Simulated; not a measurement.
**Sc_Mg (−1) in a 54-atom cell of MgO (Fm-3m)**

Wanted: the geometry of Sc_Mg at charge −1 in MgO (Fm-3m), and the states that it brings. We take a cell of 54 host atoms with 1 Mg taken out and 1 Sc put in.

Main program and level: unnamed code; plane-wave PAW DFT, r2SCAN; relaxation and single points of a defect supercell at fixed charge in a uniform background.

## 1. The starting structure

The cell holds 54 atoms: 26 Mg, 27 O and 1 Sc. Its edges and angles: a = 8.925 Å, b = 8.925 Å, c = 8.925 Å, α = 60.0°, β = 60.0°, γ = 60.0°. It derives from MgO (space group Fm-3m). Nearest the centre at fractional (0.667, 0.667, 0.333): Sc51 at 0.00 Å, O28 at 2.10 Å, O44 at 2.10 Å, O32 at 2.10 Å, O34 at 2.10 Å, O46 at 2.10 Å, O50 at 2.10 Å, Mg9 at 2.98 Å. The cell carries charge −1.

Known beforehand: the electronic dielectric constant, 3.24, and the static one, 10.37, from a response run on this crystal (DFPT, PBEsol) at that run's own cell.

The cell's shortest repeat is 8.9 Å.

The run is spin-polarised, with the moment locked to 2 μB.

## 2. Geometry, r2SCAN

Each atom starts 0.05 Å or so off its site in a random direction: a symmetric start keeps its symmetry, and would miss off-centre moves and Jahn–Teller distortions. Forces are taken at one point at (¼, ¼, ¼). The cell holds 1 electron more than the neutral one, with a uniform background that keeps it neutral on the whole. The moment is locked at 2 μB to get this spin state; other moments, where tried, are runs of their own.

File qm1_M2.relax/input.yaml:

```yaml
crystal:
  lattice:
    - [0.0, 6.31124291, 6.31124291]
    - [6.31124291, 0.0, 6.31124291]
    - [6.31124291, 6.31124291, 0.0]
  atoms:
    - { symbol: Mg, position: [0.0, 0.0, 0.0] }
    - { symbol: O, position: [0.16666667, 0.16666667, 0.16666667] }
    - { symbol: Mg, position: [0.0, 0.0, 0.33333333] }
    - { symbol: O, position: [0.16666667, 0.16666667, 0.5] }
    - { symbol: Mg, position: [0.0, 0.0, 0.66666667] }
    - { symbol: O, position: [0.16666667, 0.16666667, 0.83333333] }
    - { symbol: Mg, position: [0.0, 0.33333333, 0.0] }
    - { symbol: O, position: [0.16666667, 0.5, 0.16666667] }
    - { symbol: Mg, position: [0.0, 0.33333333, 0.33333333] }
    - { symbol: O, position: [0.16666667, 0.5, 0.5] }
    - { symbol: Mg, position: [0.0, 0.33333333, 0.66666667] }
    - { symbol: O, position: [0.16666667, 0.5, 0.83333333] }
    - { symbol: Mg, position: [0.0, 0.66666667, 0.0] }
    - { symbol: O, position: [0.16666667, 0.83333333, 0.16666667] }
    - { symbol: Mg, position: [0.0, 0.66666667, 0.33333333] }
    - { symbol: O, position: [0.16666667, 0.83333333, 0.5] }
    - { symbol: Mg, position: [0.0, 0.66666667, 0.66666667] }
    - { symbol: O, position: [0.16666667, 0.83333333, 0.83333333] }
    - { symbol: Mg, position: [0.33333333, 0.0, 0.0] }
    - { symbol: O, position: [0.5, 0.16666667, 0.16666667] }
    - { symbol: Mg, position: [0.33333333, 0.0, 0.33333333] }
    - { symbol: O, position: [0.5, 0.16666667, 0.5] }
    - { symbol: Mg, position: [0.33333333, 0.0, 0.66666667] }
    - { symbol: O, position: [0.5, 0.16666667, 0.83333333] }
    - { symbol: Mg, position: [0.33333333, 0.33333333, 0.0] }
    - { symbol: O, position: [0.5, 0.5, 0.16666667] }
    - { symbol: Mg, position: [0.33333333, 0.33333333, 0.33333333] }
    - { symbol: O, position: [0.5, 0.5, 0.5] }
    - { symbol: Mg, position: [0.33333333, 0.33333333, 0.66666667] }
    - { symbol: O, position: [0.5, 0.5, 0.83333333] }
    - { symbol: Mg, position: [0.33333333, 0.66666667, 0.0] }
    - { symbol: O, position: [0.5, 0.83333333, 0.16666667] }
    - { symbol: Mg, position: [0.33333333, 0.66666667, 0.33333333] }
    - { symbol: O, position: [0.5, 0.83333333, 0.5] }
    - { symbol: Mg, position: [0.33333333, 0.66666667, 0.66666667] }
    - { symbol: O, position: [0.5, 0.83333333, 0.83333333] }
    - { symbol: Mg, position: [0.66666667, 0.0, 0.0] }
    - { symbol: O, position: [0.83333333, 0.16666667, 0.16666667] }
    - { symbol: Mg, position: [0.66666667, 0.0, 0.33333333] }
    - { symbol: O, position: [0.83333333, 0.16666667, 0.5] }
    - { symbol: Mg, position: [0.66666667, 0.0, 0.66666667] }
    - { symbol: O, position: [0.83333333, 0.16666667, 0.83333333] }
    - { symbol: Mg, position: [0.66666667, 0.33333333, 0.0] }
    - { symbol: O, position: [0.83333333, 0.5, 0.16666667] }
    - { symbol: Mg, position: [0.66666667, 0.33333333, 0.33333333] }
    - { symbol: O, position: [0.83333333, 0.5, 0.5] }
    - { symbol: Mg, position: [0.66666667, 0.33333333, 0.66666667] }
    - { symbol: O, position: [0.83333333, 0.5, 0.83333333] }
    - { symbol: Mg, position: [0.66666667, 0.66666667, 0.0] }
    - { symbol: O, position: [0.83333333, 0.83333333, 0.16666667] }
    - { symbol: Sc, position: [0.66666667, 0.66666667, 0.33333333], spin: 2.0 }
    - { symbol: O, position: [0.83333333, 0.83333333, 0.5] }
    - { symbol: Mg, position: [0.66666667, 0.66666667, 0.66666667] }
    - { symbol: O, position: [0.83333333, 0.83333333, 0.83333333] }
  host:
    repeats: [3, 3, 3]
    atoms:
      - { symbol: Mg, position: [0.0, 0.0, 0.0] }
      - { symbol: O, position: [0.5, 0.5, 0.5] }
total_charge: -1
basis:
  ecutwfc: 500
  xc_grid: 2
hamiltonian:
  xc: r2scan
  pseudopotentials: { kind: paw, paw: { folder: soft_1 } }
kpoints:
  mp_grid: { grid: [1, 1, 1], shift: [0.25, 0.25, 0.25] }
magnetization:
  spin_polarized: true
  initial_magnetization: 2
  spin_locking: { lock_magnetization: hard }
scf:
  occupations: { method: fixed }
  max_iter: 60
output:
  forces: true
  charged_corrections:
    epsilon: 3.24
    static_epsilon: 10.37
    defect_position: [0.666667, 0.666667, 0.333333]
relax:
  f_tol: 0.02
  max_steps: 80
  random_displacement: { amplitude: 0.05, seed: 3509 }
checkpoint:
  write: "../qm1_M2.relax.run"
  compress: false
  write_wavefunctions: true
  write_every: 100000
```

Launch:

```sh
dft run input.yaml --threads 4 --pin off --max-ram 7536MiB --backend cpu --events-out ev --progress --plain --runs-dir out
```

Numbers of over 12 decimals in the logs are rounded to 6 here.

What it wrote:

```text
[... repeated set-up lines and file paths are left out, and long positions are rounded to six places ...]
Warning: This run holds its total moment fixed (magnetization.spin_locking.lock_magnetization: hard) and mixes its density by anderson or broyden (scf.mixing.algorithm, typed or taken by auto). [...]
Engine: dft, aarch64-unknown-linux-gnu
Pseudopotentials: kind: paw
Pseudopotential: Mg, paw, valence charge 10, recommended cutoff 500 eV (meta_gga), soft_1/Mg.paw
Pseudopotential: O, paw, valence charge 6, recommended cutoff 500 eV (meta_gga), soft_1/O.paw
Pseudopotential: Sc, paw, valence charge 11, recommended cutoff 500 eV (meta_gga), soft_1/Sc.paw
Functional definition: r2SCAN
  parameter k0 = 0.174
  parameter k1 = 0.065
  parameter a1 = 4.9479
  exchange = r2scan_x(k0 = k0, k1 = k1, a1 = a1)
  correlation = r2scan_c
Crystal: 54 atoms, lattice volume = 502.776 Å³
Basis set: ecut = 500 eV, 12675 PW (Γ), exchange–correlation on 144×144×144 points (8 copies of the dense FFT grid, shifted against one another)
Bands: 272, of which v1, the nominal top of the filled ones, is band 217 counted from 1 (216 counted from 0)
Symmetry: 1 space group operations
k-points: 1
Non-local potential: Mg, projectors of the file, l = 0: 3, l = 1: 2, l = 2: 1
Non-local potential: O, projectors of the file, l = 0: 2, l = 1: 2, l = 2: 1
Non-local potential: Sc, projectors of the file, l = 0: 3, l = 1: 2, l = 2: 3, l = 3: 1
PAW form: soft (Blöchl's): semilocal exchange-correlation on the pseudo side does not see the compensation charge
PAW frozen core: Mg, regenerated for the run's functional (the file was generated under x = pbe(κ = 0.804, μ = 0.219515), c = pbe(β = 0.066725))
PAW frozen core: O, regenerated for the run's functional (the file was generated under x = pbe(κ = 0.804, μ = 0.219515), c = pbe(β = 0.066725))
PAW frozen core: Sc, regenerated for the run's functional (the file was generated under x = pbe(κ = 0.804, μ = 0.219515), c = pbe(β = 0.066725))
PAW one-centre angular grid: Mg, 302 points (default); XC on 224 Gauss nodes
PAW one-centre angular grid: O, 302 points (default); XC on 160 Gauss nodes
PAW one-centre angular grid: Sc, 590 points (default); XC on 224 Gauss nodes
Initial density: superposition of atomic densities (chi_scale 0.1, normalization cell, long waves kept (reshape's long-wave potential 0.05 eV rms))
Starting moments: Σ|m| = 2 μB on 1 of 54 sites
Initial wavefunctions: pseudopotential atomic-orbital guess
Functional: x = r2scan, c = r2scan; τ floored in thin density (d = 2e-4 eV/Å³)
SCF iter   1: F=—  HF=-67641.987116 eV  |F-HF|=—  |Δ(HF+E_count)|=         —  Δρ=4.36e-2 (↑4.21e-2 ↓4.36e-2)  dr2=3.35e1  dr2_τ=5.77e-1  dr2_m=3.78e-1  M=2.000 μB ∫|m|=2.153 μB  β_m=1.20  ethr=3.10e-3  ⟨swp⟩=5.0  Hψ=1544  notcnv=0  defer=104
preconditioner: auto → Resta (q_TF=auto, 2.662 Å⁻¹)  ε∞=3.2  [insulator: Δε(μ)=0.034 eV  Ē_g=16.578 eV  n_scr=168 (ndim 8)  ℏωp=24.5 eV  f_vac=0.000  ε∞_Penn≈3.2]
spin=Collinear: Resta preconditioning applied to the charge; magnetization (m = ρ↑ − ρ↓) channel mixes plain (no charge-response kernel on spin).
SCF iter   2: F=—  HF=-67645.280883 eV  |F-HF|=—  |Δ(HF+E_count)|=    3.29e0  Δρ=2.88e-2 (↑2.88e-2 ↓2.86e-2)  dr2=7.85e0  dr2_τ=1.50e-1  dr2_m=7.05e-1  M=2.000 μB ∫|m|=2.095 μB  β_m=1.20  ethr=3.10e-3  ⟨swp⟩=4.0  Hψ=986  notcnv=0  defer=102  κ⁻¹=1.0e0(r=1)
SCF iter   3: F=—  HF=-67648.034776 eV  |F-HF|=—  |Δ(HF+E_count)|=    2.75e0  Δρ=1.82e-2 (↑1.79e-2 ↓1.82e-2)  dr2=3.80e0  dr2_τ=4.82e-2  dr2_m=5.52e-2  M=2.000 μB ∫|m|=2.088 μB  β_m=1.20  ethr=1.81e-3  ⟨swp⟩=4.5  Hψ=1203  notcnv=0  defer=106  κ⁻¹=1.0e-1(r=2)
SCF iter   4: F=—  HF=-67650.354138 eV  |F-HF|=—  |Δ(HF+E_count)|=    2.32e0  Δρ=9.06e-3 (↑9.06e-3 ↓8.84e-3)  dr2=9.79e-1  dr2_τ=1.75e-2  dr2_m=7.96e-3  M=2.000 μB ∫|m|=2.080 μB  β_m=1.20  ethr=8.75e-4  ⟨swp⟩=2.5  Hψ=844  notcnv=0  defer=104  κ⁻¹=3.8e-2(r=3)
SCF iter   5: F=—  HF=-67651.211988 eV  |F-HF|=—  |Δ(HF+E_count)|=   8.58e-1  Δρ=3.23e-3 (↑3.23e-3 ↓3.12e-3)  dr2=7.98e-2  dr2_τ=1.94e-3  dr2_m=3.58e-4  M=2.000 μB ∫|m|=2.062 μB  β_m=1.20  ethr=2.26e-4  ⟨swp⟩=3.0  Hψ=834  notcnv=0  defer=105  κ⁻¹=1.9e-3(r=4)
SCF iter   6: F=—  HF=-67651.239448 eV  |F-HF|=—  |Δ(HF+E_count)|=   2.75e-2  Δρ=1.65e-3 (↑1.59e-3 ↓1.65e-3)  dr2=2.22e-2  dr2_τ=4.47e-4  dr2_m=2.69e-4  M=2.000 μB ∫|m|=2.058 μB  β_m=1.20  ethr=1.84e-5  ⟨swp⟩=3.0  Hψ=925  notcnv=0  defer=106  κ⁻¹=5.9e-4(r=5)
SCF iter   7: F=—  HF=-67651.253764 eV  |F-HF|=—  |Δ(HF+E_count)|=   1.43e-2  Δρ=6.31e-4 (↑6.31e-4 ↓4.99e-4)  dr2=2.76e-3  dr2_τ=4.55e-5  dr2_m=4.12e-5  M=2.000 μB ∫|m|=2.057 μB  β_m=1.20  ethr=5.11e-6  ⟨swp⟩=3.5  Hψ=887  notcnv=0  defer=106  κ⁻¹=3.7e-5(r=6)
SCF iter   8: F=—  HF=-67651.257853 eV  |F-HF|=—  |Δ(HF+E_count)|=   4.09e-3  Δρ=4.67e-4 (↑4.67e-4 ↓3.56e-4)  dr2=1.54e-3  dr2_τ=1.66e-5  dr2_m=2.87e-5  M=2.000 μB ∫|m|=2.058 μB  β_m=1.20  ethr=6.35e-7  ⟨swp⟩=2.5  Hψ=884  notcnv=0  defer=106  κ⁻¹=1.2e-5(r=7)
SCF iter   9: F=—  HF=-67651.259450 eV  |F-HF|=—  |Δ(HF+E_count)|=   1.60e-3  Δρ=3.02e-4 (↑3.02e-4 ↓2.16e-4)  dr2=7.30e-4  dr2_τ=2.65e-6  dr2_m=1.26e-5  M=2.000 μB ∫|m|=2.058 μB  β_m=1.20  ethr=3.55e-7  ⟨swp⟩=3.0  Hψ=835  notcnv=0  defer=106  κ⁻¹=2.0e-6(r=8)
SCF iter  10: F=—  HF=-67651.259596 eV  |F-HF|=—  |Δ(HF+E_count)|=   1.46e-4  Δρ=2.12e-4 (↑2.12e-4 ↓1.53e-4)  dr2=3.44e-4  dr2_τ=2.76e-6  dr2_m=7.08e-6  M=2.000 μB ∫|m|=2.057 μB  β_m=1.20  ethr=1.68e-7  ⟨swp⟩=3.0  Hψ=835  notcnv=0  defer=106  κ⁻¹=6.4e-6(r=8)
SCF iter  11: F=—  HF=-67651.259810 eV  |F-HF|=—  |Δ(HF+E_count)|=   2.14e-4  Δρ=1.47e-4 (↑1.47e-4 ↓1.13e-4)  dr2=1.76e-4  dr2_τ=1.73e-6  dr2_m=2.51e-6  M=2.000 μB ∫|m|=2.057 μB  β_m=1.20  ethr=7.92e-8  ⟨swp⟩=2.5  Hψ=931  notcnv=0  defer=106  κ⁻¹=7.9e-6(r=8)
SCF iter  12: F=—  HF=-67651.259973 eV  |F-HF|=—  |Δ(HF+E_count)|=   1.62e-4  Δρ=7.69e-5 (↑7.69e-5 ↓6.16e-5)  dr2=4.83e-5  dr2_τ=4.26e-7  dr2_m=7.34e-7  M=2.000 μB ∫|m|=2.057 μB  β_m=1.20  ethr=4.04e-8  ⟨swp⟩=3.5  Hψ=930  notcnv=0  defer=106  κ⁻¹=4.6e-6(r=8)
SCF iter  13: F=—  HF=-67651.259991 eV  |F-HF|=—  |Δ(HF+E_count)|=   1.83e-5  Δρ=4.97e-5 (↑4.97e-5 ↓4.40e-5)  dr2=2.14e-5  dr2_τ=1.94e-7  dr2_m=1.48e-7  M=2.000 μB ∫|m|=2.057 μB  β_m=1.20  ethr=1.11e-8  ⟨swp⟩=2.5  Hψ=865  notcnv=0  defer=106  κ⁻¹=1.1e-4(r=8)
SCF iter  14: F=-67651.260014 eV  HF=-67651.260013 eV  |F-HF|=1.11e-6  |Δ(HF+E_count)|=   2.20e-5  Δρ=1.45e-5 (↑1.43e-5 ↓1.45e-5)  dr2=1.99e-6  dr2_τ=3.86e-8  dr2_m=4.90e-8  M=2.000 μB ∫|m|=2.057 μB  ethr=2.30e-9  ⟨swp⟩=4.5  Hψ=1485  notcnv=0
SCF 1 converged in 14 iterations: F = -67651.260014 eV  dr2 = 1.99e-6
[...]
SCF iter   1: F=—  HF=-67652.430133 eV  |F-HF|=—  |Δ(HF+E_count)|=         —  Δρ=6.28e-5 (↑6.28e-5 ↓5.72e-5)  dr2=3.90e-5  dr2_τ=1.75e-4  dr2_m=1.28e-6  M=2.000 μB ∫|m|=2.056 μB  β_m=1.20  ethr=9.97e-8  ⟨swp⟩=4.0  Hψ=970  notcnv=0  defer=106
SCF iter   2: F=—  HF=-67652.430702 eV  |F-HF|=—  |Δ(HF+E_count)|=   5.69e-4  Δρ=5.34e-5 (↑5.34e-5 ↓4.19e-5)  dr2=2.51e-5  dr2_τ=5.43e-7  dr2_m=7.56e-7  M=2.000 μB ∫|m|=2.056 μB  β_m=1.20  ethr=8.98e-9  ⟨swp⟩=2.0  Hψ=964  notcnv=0  defer=98  κ⁻¹=1.0e0(r=1)
SCF iter   3: F=—  HF=-67652.430707 eV  |F-HF|=—  |Δ(HF+E_count)|=   4.80e-6  Δρ=4.78e-5 (↑4.78e-5 ↓3.20e-5)  dr2=1.67e-5  dr2_τ=2.35e-7  dr2_m=4.93e-7  M=2.000 μB ∫|m|=2.056 μB  β_m=1.20  ethr=5.79e-9  ⟨swp⟩=2.0  Hψ=720  notcnv=0  defer=98  κ⁻¹=2.1e-2(r=2)
SCF iter   4: F=—  HF=-67652.430711 eV  |F-HF|=—  |Δ(HF+E_count)|=   4.56e-6  Δρ=4.25e-5 (↑4.25e-5 ↓2.88e-5)  dr2=1.30e-5  dr2_τ=7.63e-8  dr2_m=2.49e-7  M=2.000 μB ∫|m|=2.056 μB  β_m=1.20  ethr=3.84e-9  ⟨swp⟩=2.0  Hψ=785  notcnv=0  defer=98  κ⁻¹=6.3e-4(r=3)
SCF iter   5: F=—  HF=-67652.430718 eV  |F-HF|=—  |Δ(HF+E_count)|=   6.71e-6  Δρ=1.41e-5 (↑1.41e-5 ↓1.38e-5)  dr2=2.37e-6  dr2_τ=1.24e-8  dr2_m=1.56e-8  M=2.000 μB ∫|m|=2.056 μB  β_m=1.20  ethr=2.99e-9  ⟨swp⟩=2.0  Hψ=828  notcnv=0  defer=100  κ⁻¹=1.8e-4(r=4)
SCF iter   6: F=—  HF=-67652.430719 eV  |F-HF|=—  |Δ(HF+E_count)|=   9.80e-7  Δρ=5.34e-6 (↑5.27e-6 ↓5.34e-6)  dr2=2.90e-7  dr2_τ=7.89e-9  dr2_m=6.06e-9  M=2.000 μB ∫|m|=2.056 μB  β_m=1.20  ethr=5.46e-10  ⟨swp⟩=2.0  Hψ=824  notcnv=0  defer=100  κ⁻¹=1.5e-4(r=5)
SCF iter   7: F=-67652.430719 eV  HF=-67652.430719 eV  |F-HF|=4.42e-8  |Δ(HF+E_count)|=   9.27e-8  Δρ=3.21e-6 (↑3.21e-6 ↓3.08e-6)  dr2=7.96e-8  dr2_τ=2.67e-9  dr2_m=5.78e-10  M=2.000 μB ∫|m|=2.056 μB  ethr=2.30e-11  ⟨swp⟩=2.0  Hψ=1413  notcnv=0
SCF 8 converged in 7 iterations: F = -67652.430719 eV  dr2 = 7.96e-8
relax step   8: F+E_penalty+E_count = -67652.43071909 eV  Δ(F+E_penalty+E_count) = -9.078e-5 eV  max|allowed force component| = 3.374e-3 eV/Å  Δτ_max = 0.0017 Å  (7 SCF iters, accepted)
NSCF: frozen V_eff on 1 k-points
the band table was solved once a step of the walk had ended and its energy, with any forces and stress, was formed, with the checks that follow a solve (2249 applications of the Hamiltonian). They found nothing against the state; [...]
iter 1 solved again at ethr=1.83e-11 eV; its pass at ethr=3.10e-3 eV (dr2=7.96e-8 eV) is discarded
SCF iter   1: F=—  HF=-67652.430719 eV  |F-HF|=—  |Δ(HF+E_count)|=         —  Δρ=3.21e-6 (↑3.21e-6 ↓3.07e-6)  dr2=7.96e-8  dr2_τ=2.67e-9  dr2_m=5.76e-10  M=2.000 μB ∫|m|=2.056 μB  β_m=1.20  ethr=1.83e-11  ⟨swp⟩=1.0  Hψ=1510  notcnv=0
SCF iter   2: F=-67652.430719 eV  HF=-67652.430719 eV  |F-HF|=2.71e-8  |Δ(HF+E_count)|=   2.22e-8  Δρ=2.32e-6 (↑2.32e-6 ↓2.27e-6)  dr2=4.42e-8  dr2_τ=1.40e-9  dr2_m=3.11e-11  M=2.000 μB ∫|m|=2.056 μB  ethr=1.83e-11  ⟨swp⟩=3.0  Hψ=1101  notcnv=0
SCF 9 converged in 2 iterations: F = -67652.430719 eV  dr2 = 4.42e-8
NSCF: frozen V_eff on 1 k-points
the band table was solved once a step of the walk had ended and its energy, with any forces and stress, was formed, with the checks that follow a solve (1589 applications of the Hamiltonian). They found nothing against the state; [...]
SCF converged after 2 iterations
Stability not checked: this state was not tested for a lower state beside it, because the mixer in use, unlike msr1, does not test its closes by its own steps (another_mixer; see scf.mixing.algorithm and scf.lower_state_search)
Magnetization: 2.0000 μB (218.0000 up, 216.0000 down)
Absolute magnetization: 2.0479 μB (∫|ρ↑−ρ↓|, with the PAW one-centre terms)
Spin contamination: 0.0022 ħ² per cell (⟨S²⟩ above its minimum at these occupations)
Per-site moments (μB) at R_I (Å): [(0.00455831, 0.832925), (0.00985925, 0.860304), (0.00598119, 0.866251), [... 51 left out ...]
Free energy (F): -67652.430719 eV
Harris-Foulkes:  -67652.430719 eV  (|F-HF|=2.71e-8)
Internal energy: -67652.430719 eV  (E = F + TS)
E sigma→0 (E₀):  -67652.430719 eV
Fermi energy:    13.965114 (↑ 13.965114, ↓ 7.864249) eV
--- Per-component energies (eV) ---
  E_band       = -8178.327771
  E_kinetic    = 6773.199779
  E_local      = -44841.703027  (includes V_loc(G=0)·N_el)
  E_nonlocal   = 6614.088532
  E_hartree    = 14934.937678
  E_xc         = -2736.011941
  E_vxc        = -3937.948924  (∫ρ·V_xc dr)
  E_paw        = -13365.463524  (= ΣΔE_a)
  E_vpaw       = -2907.034639  (= ΣTr[D̂ρ^β])
  E_aug_tail   = 0.007630  (compensation charges beyond the density's cutoff)
  E_vtau       = 251.187750  (kinetic-family band-sum trace: ∫τ·v_τ [+ j·A + Jᵃ·Aᵃ] dr)
  E_ewald      = -35029.703535
  E_core_change = -1.782311  (= ΣΔE_core)
  E_smearing   = -0.000000  (= −TS)
  E_closure    = 0.000000  (closes the sum)
  E_deformation_potential = -18.673263  (in the stress; not in F)
  Σ components = -67652.430719   (vs F -67652.430719, Δ=0.00e0)
--- Forces (eV/Å), atoms counted from 1 ---
  atom   1  Mg    -0.00110122     0.00054173    -0.00233631
  atom   2  O      0.00117253    -0.00053998    -0.00059615
  [... 25 atoms left out ...]
  atom  28  O      0.00227509    -0.00023212    -0.00126302
  [... 3 atoms left out ...]
  atom  32  O     -0.00110594     0.00047956     0.00033097
  [... 1 atom left out ...]
  atom  34  O     -0.00055342     0.00127111    -0.00153424
  atom  35  Mg    -0.00128296     0.00114959     0.00116711
  [... 8 atoms left out ...]
  atom  44  O     -0.00185076    -0.00064355     0.00076000
  [... 1 atom left out ...]
  atom  46  O      0.00039368     0.00050868     0.00032987
  atom  47  Mg    -0.00155186    -0.00015058     0.00293683
  [... 2 atoms left out ...]
  atom  50  O     -0.00275167    -0.00087469    -0.00140547
  atom  51  Sc     0.00112185     0.00231775     0.00272182
  [... 1 atom left out ...]
  atom  53  Mg    -0.00252135    -0.00251615     0.00016240
  [... 1 atom left out ...]
  max |Σ_I F_I| component: 3.19e-2 eV/Å
--- Charged-cell corrections in eV (Makov–Payne, q = -1.000 e, ε = 10.370) ---
  F (periodic)     = -67652.430719  (uncorrected; the corrections below are reported, never added to it)
  E_corr1          = +0.252188  (monopole, q²α_M/2εL)
  F Makov-Payne    = -67652.178531  (F + E_corr1; no measured alignment; for a localised charge, not one spread in a band: unchecked)
  no potential alignment in this run, which stands beside a crystal: run the host's input off dft write-host-input, and read the two finished runs by dft place-levels (neither reads a slab, a wire or a sheet, whose cell leaves a vacuum)
--- Band table (eV) ---
  k-point 0 ↑: bands = ["-67.1061", "-67.1045", "-67.1041", "-67.1027", [... 264 left out ...] "21.3305", "21.3592", "21.5743", "21.5898"]
  k-point 0 ↓: bands = ["-67.1012", "-67.0996", "-67.0992", "-67.0978", [... 264 left out ...] "21.4404", "21.4848", "21.6657", "21.6670"]
--- Relaxed structure (8 steps of the walk, 6 accepted, 0 SCFs on fresh bases) ---
  F+E_penalty+E_count = -67652.43071909 eV   max|allowed force component| = 3.374e-3 eV/Å
  atoms:
    - { symbol: Mg, position: [0.001476, 0.001248, -0.001885] }
    - { symbol: O, position: [0.165330, 0.168011, 0.166206] }
    [... 25 atoms left out ...]
    - { symbol: O, position: [0.491907, 0.492019, 0.508197] }
    [... 3 atoms left out ...]
    - { symbol: O, position: [0.491849, 0.841932, 0.158397] }
    [... 1 atom left out ...]
    - { symbol: O, position: [0.497237, 0.835165, 0.501385] }
    - { symbol: Mg, position: [0.330734, 0.664978, 0.668998] }
    [... 8 atoms left out ...]
    - { symbol: O, position: [0.836340, 0.497969, 0.164357] }
    [... 1 atom left out ...]
    - { symbol: O, position: [0.841706, 0.491187, 0.507347] }
    - { symbol: Mg, position: [0.666768, 0.332569, 0.666872] }
    [... 2 atoms left out ...]
    - { symbol: O, position: [0.841683, 0.841103, 0.157539] }
    - { symbol: Sc, position: [0.666770, 0.666551, 0.332867] }
    [... 1 atom left out ...]
    - { symbol: Mg, position: [0.668372, 0.664966, 0.668497] }
    [... 1 atom left out ...]
```

Elapsed: 4.6 min, on 4 threads of Arm Neoverse V1, shared host; peak memory 2.5 GiB; 18 min of CPU time.

Step by step:

```csv
step,energy less that of the first step (eV),largest force component (eV/Å)
1,0.0000,2.0573
2,-0.8537,0.9366
3,-0.5017,1.6759
4,-1.1588,0.1617
5,-1.1581,0.2872
6,-1.1701,0.0321
7,-1.1706,0.0165
8,-1.1707,0.0034
```

Relaxation steps 3, 5 were tried and not accepted.

The atoms that moved most (Å, from the sites as typed, ahead of the random displacement, the mean shift of all atoms taken out):

```csv
atom,dx,dy,dz,length
O50,-0.005,-0.003,0.102,0.102
O28,0.005,0.003,-0.102,0.102
O32,0.006,-0.102,0.003,0.102
O46,-0.006,0.101,-0.003,0.102
Mg9,-0.008,0.027,-0.001,0.028
Mg21,0.008,-0.027,0.000,0.028
Mg35,0.008,0.000,-0.027,0.028
Mg13,-0.007,-0.001,0.027,0.028
```

The largest force component ends at 0.0034 eV/Å, within the tolerance of 0.02 eV/Å. The energy fell by 1.17 eV, counted from the randomly displaced start.

Neighbours of Sc51 at the end:

```csv
atom,distance (Å)
O44,2.127
O34,2.128
O32,2.205
O28,2.205
O46,2.205
O50,2.206
Mg33,2.979
Mg15,2.979
Mg37,2.981
Mg47,2.981
Mg49,2.995
Mg45,2.995
Mg39,2.995
Mg53,2.996
Mg35,3.000
Mg13,3.000
```

(Continued in part 2 of 2.)

[Logs are printed without paths, hosts, clocks, repeated set-up lines and the standing remarks that a program may print on its own settings, such as how far it seeks lower states.]

[Hosts, paths, dates, database ids (printed as entryN), source tags and the programs' standing remarks are cut or masked in the printed files.]

[A defect's name tells the site on which it was built; relaxed atoms can leave that site.]

[For some hosts the program warned that the k-mesh of the response run may be too coarse for force constants and the static dielectric constant; such warnings are not shown here.]
